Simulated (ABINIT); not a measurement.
# AgBr (F-43m): a self-consistent loop beyond G0W0, cycle by cycle, part 2 of 2

Wanted: G0W0 and self-consistent gaps of AgBr (F-43m), with the cost of the cycles.

ABINIT 10.8.3; LDA and many-body steps on it, plane waves. Known limits of the many-body steps: not at the basis limit; d shell near the gap, gap tends to lie low; no spin-orbit coupling; coarse k mesh.

So far. Step 17 (QSGW, cycle 5): Against the cycle before, the gap moves by −0.025 eV.

## (19) Screening, 4×4×4 mesh, 47 bands, screening to 87.1 eV

This step: RPA screening on LDA from quasiparticle energies and orbitals, plane waves, norm-conserving pseudopotentials.

Input file run.abi:

```
acell 3*1.0 Angstrom
rprim 
  -0.000000000000 3.119896340000 3.119896340000
  3.119896340000 -0.000000000000 3.119896340000
  3.119896340000 3.119896340000 -0.000000000000
ntypat 2
znucl 47 35
natom 2
typat 1 2
xred 
  0.000000000000 0.000000000000 0.000000000000
  0.750000000000 0.750000000000 0.750000000000
pp_dirpath "pseudos"
pseudos "Ag.upf, Br.upf"
ecut 39
ngkpt 4 4 4
nshiftk 1
shiftk 0 0 0
kptopt 1
chksymbreak 0
istwfk *1
occopt 1
irdwfk 1
optdriver 3
nband 47
ecuteps 3.2
inclvkb 2
awtr 1
symchi 1
irdqps 1
gwcalctyp 28
nqptdm 7
qptdm 
  0.2500000000 0.0000000000 0.0000000000
  0.5000000000 0.0000000000 0.0000000000
  0.2500000000 0.2500000000 0.0000000000
  0.5000000000 0.2500000000 0.0000000000
  -0.2500000000 0.2500000000 0.0000000000
  0.5000000000 0.5000000000 0.0000000000
  -0.2500000000 0.5000000000 0.2500000000
indata_prefix "in"
outdata_prefix "out"
tmpdata_prefix "tmp"
```

Input file mrgscr.stdin:

```
2
merged
q0_SCR
out_SCR
1
```

On the command line:

```console
$ OMP_NUM_THREADS=1 mpirun -n 4 abinit run.abi > log; mrgscr < mrgscr.stdin
```

Wall time 10 s (4 MPI ranks of Arm Neoverse V1, shared host); peak memory 0.63 GiB.

This step gave:

| Quantity | Value |
| --- | --- |
| plasma frequency | 24.30 eV |
| plane waves in the screening matrix | 113 |

This screening reads the quasiparticle levels of the cycle before.

## (20) QSGW, cycle 6

This step: QSGW on LDA, plane waves, norm-conserving pseudopotentials.

run.abi, as its differences from that of step 19:

```diff
@@ -23,12 +23,10 @@
 irdwfk 1
-optdriver 3
+optdriver 4
 nband 47
-ecuteps 3.2
-inclvkb 2
-awtr 1
-symchi 1
-irdqps 1
 gwcalctyp 28
-nqptdm 7
-qptdm 
+ecutsigx 39
+symsigma 0
+nkptgw 8
+kptgw 
+  0.0000000000 0.0000000000 0.0000000000
   0.2500000000 0.0000000000 0.0000000000
@@ -40,2 +38,16 @@
   -0.2500000000 0.5000000000 0.2500000000
+bdgw 
+  6 20
+  6 20
+  6 20
+  6 20
+  6 20
+  6 20
+  6 20
+  6 20
+ecuteps 3.2
+irdscr 1
+ppmodel 1
+irdqps 1
+rhoqpmix 0.3
 indata_prefix "in"
```

On the command line:

```console
$ OMP_NUM_THREADS=1 mpirun -n 4 abinit run.abi > log
```

Run time: 1.8 min. Hardware: 4 MPI ranks; peak memory 1.5 GiB; 7.1 min of CPU time.

Numbers from this step:

```
quasiparticle gap on the mesh                         : 3.069 eV
gap of the density functional on the mesh             : 0.7856 eV
k of the valence top                                  : 0, 0, 0
k of the conduction bottom                            : 0, 0, 0
least direct quasiparticle gap on the computed points : 3.069 eV
```

Against the cycle before, the gap moves by −0.032 eV.

## (21) Screening, 4×4×4 mesh, 47 bands, screening to 87.1 eV

This step: RPA screening on LDA, plane waves, norm-conserving pseudopotentials.

Input file run.abi:

```
acell 3*1.0 Angstrom
rprim 
  -0.000000000000 3.119896340000 3.119896340000
  3.119896340000 -0.000000000000 3.119896340000
  3.119896340000 3.119896340000 -0.000000000000
ntypat 2
znucl 47 35
natom 2
typat 1 2
xred 
  0.000000000000 0.000000000000 0.000000000000
  0.750000000000 0.750000000000 0.750000000000
pp_dirpath "pseudos"
pseudos "Ag.upf, Br.upf"
ecut 39
ngkpt 4 4 4
nshiftk 1
shiftk 0 0 0
kptopt 1
chksymbreak 0
istwfk *1
occopt 1
irdwfk 1
optdriver 3
nband 47
ecuteps 3.2
inclvkb 2
awtr 1
symchi 1
gwcalctyp 28
mbpt_sciss 2.601 eV
nqptdm 1
qptdm 
  0 0 0
indata_prefix "in"
outdata_prefix "out"
tmpdata_prefix "tmp"
```

Wall time 4.3 s (4 MPI ranks); peak memory 0.54 GiB; 17 s of CPU time.

This step gave:

| Quantity | Value |
| --- | --- |
| ε∞ with local fields, on this mesh, along the program's q direction | 4.885 |
| the same without local fields | 5.215 |
| plasma frequency | 24.30 eV |
| plane waves in the screening matrix | 113 |

This screening uses the functional's bands under a rigid shift, the mean opening of the cycle before.

## (22) Screening, 4×4×4 mesh, 47 bands, screening to 87.1 eV

This step: RPA screening on LDA from quasiparticle energies and orbitals, plane waves, norm-conserving pseudopotentials.

run.abi, as its differences from that of step 21:

```diff
@@ -29,7 +29,13 @@
 symchi 1
+irdqps 1
 gwcalctyp 28
-mbpt_sciss 2.601 eV
-nqptdm 1
+nqptdm 7
 qptdm 
-  0 0 0
+  0.2500000000 0.0000000000 0.0000000000
+  0.5000000000 0.0000000000 0.0000000000
+  0.2500000000 0.2500000000 0.0000000000
+  0.5000000000 0.2500000000 0.0000000000
+  -0.2500000000 0.2500000000 0.0000000000
+  0.5000000000 0.5000000000 0.0000000000
+  -0.2500000000 0.5000000000 0.2500000000
 indata_prefix "in"
```

mrgscr.stdin is that of step 19.

On the command line:

```console
$ OMP_NUM_THREADS=1 mpirun -n 4 abinit run.abi > log; mrgscr < mrgscr.stdin
```

It took 10 s on 4 MPI ranks; peak memory 0.63 GiB; 42 s of CPU time.

This step gave:

| Item | Value |
| --- | --- |
| plasma frequency | 24.30 eV |
| plane waves in the screening matrix | 113 |

This screening reads the quasiparticle levels of the cycle before.

## (23) QSGW, cycle 7

This step: QSGW on LDA, plane waves, norm-conserving pseudopotentials.

run.abi, as its differences from that of step 22:

```diff
@@ -23,12 +23,10 @@
 irdwfk 1
-optdriver 3
+optdriver 4
 nband 47
-ecuteps 3.2
-inclvkb 2
-awtr 1
-symchi 1
-irdqps 1
 gwcalctyp 28
-nqptdm 7
-qptdm 
+ecutsigx 39
+symsigma 0
+nkptgw 8
+kptgw 
+  0.0000000000 0.0000000000 0.0000000000
   0.2500000000 0.0000000000 0.0000000000
@@ -40,2 +38,16 @@
   -0.2500000000 0.5000000000 0.2500000000
+bdgw 
+  6 20
+  6 20
+  6 20
+  6 20
+  6 20
+  6 20
+  6 20
+  6 20
+ecuteps 3.2
+irdscr 1
+ppmodel 1
+irdqps 1
+rhoqpmix 0.3
 indata_prefix "in"
```

On the command line:

```console
$ OMP_NUM_THREADS=1 mpirun -n 4 abinit run.abi > log
```

Elapsed: 1.8 min, on 4 MPI ranks; peak memory 1.5 GiB; 7.1 min of CPU time.

This step gave:

* quasiparticle gap on the mesh: 3.046 eV
* gap of the density functional on the mesh: 0.7856 eV
* k of the valence top: 0, 0, 0
* k of the conduction bottom: 0, 0, 0
* least direct quasiparticle gap on the computed points: 3.046 eV

Against the cycle before, the gap moves by −0.023 eV.

## (24) Screening, 4×4×4 mesh, 47 bands, screening to 87.1 eV

This step: RPA screening on LDA, plane waves, norm-conserving pseudopotentials.

Input file run.abi:

```
acell 3*1.0 Angstrom
rprim 
  -0.000000000000 3.119896340000 3.119896340000
  3.119896340000 -0.000000000000 3.119896340000
  3.119896340000 3.119896340000 -0.000000000000
ntypat 2
znucl 47 35
natom 2
typat 1 2
xred 
  0.000000000000 0.000000000000 0.000000000000
  0.750000000000 0.750000000000 0.750000000000
pp_dirpath "pseudos"
pseudos "Ag.upf, Br.upf"
ecut 39
ngkpt 4 4 4
nshiftk 1
shiftk 0 0 0
kptopt 1
chksymbreak 0
istwfk *1
occopt 1
irdwfk 1
optdriver 3
nband 47
ecuteps 3.2
inclvkb 2
awtr 1
symchi 1
gwcalctyp 28
mbpt_sciss 2.581 eV
nqptdm 1
qptdm 
  0 0 0
indata_prefix "in"
outdata_prefix "out"
tmpdata_prefix "tmp"
```

The job ended after 4.3 s (4 MPI ranks; peak memory 0.54 GiB; 17 s of CPU time).

Numbers from this step:

* ε∞ with local fields, on this mesh, along the program's q direction: 4.899
* the same without local fields: 5.230
* plasma frequency: 24.30 eV
* plane waves in the screening matrix: 113

This screening uses the functional's bands under a rigid shift, the mean opening of the cycle before.

## (25) Screening, 4×4×4 mesh, 47 bands, screening to 87.1 eV

This step: RPA screening on LDA from quasiparticle energies and orbitals, plane waves, norm-conserving pseudopotentials.

run.abi, as its differences from that of step 24:

```diff
@@ -29,7 +29,13 @@
 symchi 1
+irdqps 1
 gwcalctyp 28
-mbpt_sciss 2.581 eV
-nqptdm 1
+nqptdm 7
 qptdm 
-  0 0 0
+  0.2500000000 0.0000000000 0.0000000000
+  0.5000000000 0.0000000000 0.0000000000
+  0.2500000000 0.2500000000 0.0000000000
+  0.5000000000 0.2500000000 0.0000000000
+  -0.2500000000 0.2500000000 0.0000000000
+  0.5000000000 0.5000000000 0.0000000000
+  -0.2500000000 0.5000000000 0.2500000000
 indata_prefix "in"
```

mrgscr.stdin is that of step 22.

On the command line:

```console
$ OMP_NUM_THREADS=1 mpirun -n 4 abinit run.abi > log; mrgscr < mrgscr.stdin
```

Run time: 10 s. Hardware: 4 MPI ranks; peak memory 0.63 GiB; 40 s of CPU time.

Numbers from this step:

| Quantity | Value |
| --- | --- |
| plasma frequency | 24.30 eV |
| plane waves in the screening matrix | 113 |

This screening reads the quasiparticle levels of the cycle before.

## (26) QSGW, cycle 8

This step: QSGW on LDA, plane waves, norm-conserving pseudopotentials.

run.abi, as its differences from that of step 25:

```diff
@@ -23,12 +23,10 @@
 irdwfk 1
-optdriver 3
+optdriver 4
 nband 47
-ecuteps 3.2
-inclvkb 2
-awtr 1
-symchi 1
-irdqps 1
 gwcalctyp 28
-nqptdm 7
-qptdm 
+ecutsigx 39
+symsigma 0
+nkptgw 8
+kptgw 
+  0.0000000000 0.0000000000 0.0000000000
   0.2500000000 0.0000000000 0.0000000000
@@ -40,2 +38,16 @@
   -0.2500000000 0.5000000000 0.2500000000
+bdgw 
+  6 20
+  6 20
+  6 20
+  6 20
+  6 20
+  6 20
+  6 20
+  6 20
+ecuteps 3.2
+irdscr 1
+ppmodel 1
+irdqps 1
+rhoqpmix 0.3
 indata_prefix "in"
```

On the command line:

```console
$ OMP_NUM_THREADS=1 mpirun -n 4 abinit run.abi > log
```

Elapsed: 1.8 min, on 4 MPI ranks; peak memory 1.5 GiB.

Numbers from this step:

| Item | Value |
| --- | --- |
| quasiparticle gap on the mesh | 3.033 eV |
| gap of the density functional on the mesh | 0.7856 eV |
| k of the valence top | 0, 0, 0 |
| k of the conduction bottom | 0, 0, 0 |
| least direct quasiparticle gap on the computed points | 3.033 eV |

Against the cycle before, the gap moves by −0.013 eV.

## (27) The runs together

Times are wall times on 4 MPI ranks of Arm Neoverse V1, shared host, good to a factor of about two. A run's time includes the screening step that it read.

| run | mesh | bands | screening cutoff (eV) | DFT gap (eV) | gap on the mesh (eV) | direct (eV) | ε∞ used | time |
| --- | --- | --- | --- | --- | --- | --- | --- | --- |
| G0W0 | 4×4×4 | 47 | 87.1 | 0.786 | 2.088 | 2.088 | 10.80 | 15 s |
| QSGW, cycle 1 | 4×4×4 | 47 | 87.1 | 0.786 | 2.340 | 2.340 | 10.80 | 2 min |
| QSGW, cycle 2 | 4×4×4 | 47 | 87.1 | 0.786 | 2.917 | 2.917 | 5.53 | 2 min |
| QSGW, cycle 3 | 4×4×4 | 47 | 87.1 | 0.786 | 3.100 | 3.100 | 5.01 | 2 min |
| QSGW, cycle 4 | 4×4×4 | 47 | 87.1 | 0.786 | 3.126 | 3.126 | 4.88 | 2 min |
| QSGW, cycle 5 | 4×4×4 | 47 | 87.1 | 0.786 | 3.101 | 3.101 | 4.85 | 2 min |
| QSGW, cycle 6 | 4×4×4 | 47 | 87.1 | 0.786 | 3.069 | 3.069 | 4.87 | 2 min |
| QSGW, cycle 7 | 4×4×4 | 47 | 87.1 | 0.786 | 3.046 | 3.046 | 4.88 | 2 min |
| QSGW, cycle 8 | 4×4×4 | 47 | 87.1 | 0.786 | 3.033 | 3.033 | 4.90 | 2.1 min |

## (28) Outcome

```
G0W0          : 2.088 eV
QSGW, cycle 1 : 2.340 eV
QSGW, cycle 2 : 2.917 eV
QSGW, cycle 3 : 3.100 eV
QSGW, cycle 4 : 3.126 eV
QSGW, cycle 5 : 3.101 eV
QSGW, cycle 6 : 3.069 eV
QSGW, cycle 7 : 3.046 eV
QSGW, cycle 8 : 3.033 eV
known limits  : not at the basis limit; d shell near the gap, gap tends to lie low; no spin-orbit coupling; coarse k mesh
```

What this shows: Only the bands that the input lists are updated; the others, empty or deep, keep the functional's energies or take a rigid shift. QSGW ends at 3.03 eV, +0.94 eV from G0W0, after 8 cycles that took 16 min beside the first screening; the last moved the gap by 0.013 eV. Bands and cutoff are finite, so the gap is not at the basis limit. The miss can reach some tenths of an eV and take either sign; the mesh is an error of its own. The 4×4×4 mesh is coarse for this cell, which bears on the long-range parts of exchange and screening. In the updated screening the q = 0 part is built from Kohn-Sham bands under a rigid shift, the other q from the quasiparticle levels. A d shell, filled or nearly so, lies near the gap. One-shot GW converges very slowly in bands there, not always from below, and on a semilocal start the gap tends to come out low; starts rich in exact exchange can overshoot instead. The many-body steps are scalar-relativistic: spin-orbit coupling is not in them.

[Paths, hosts, dates, memory and timing lines, banners, echoed tables and standing remarks are left out of the program output.]

[Logs are printed without paths, hosts, clocks, repeated set-up lines and the standing remarks that a program may print on its own settings, such as how far it seeks lower states.]

[Runs of the session that timed out or met a known fault of the program may be left out.]

[Hosts, paths, dates, database ids (printed as entryN), source tags and the programs' standing remarks are cut or masked in the printed files.]

[G0W0 gaps are taken among the corrected bands and points alone; a level outside them can change the order at an edge.]

[Where the unnamed code stands beside ABINIT at settings called matched, ABINIT's density can come from a denser mesh and the files from another edition; pairs whose starting gaps differed by over 0.03 eV were left out, so agreement reads better than it is.]
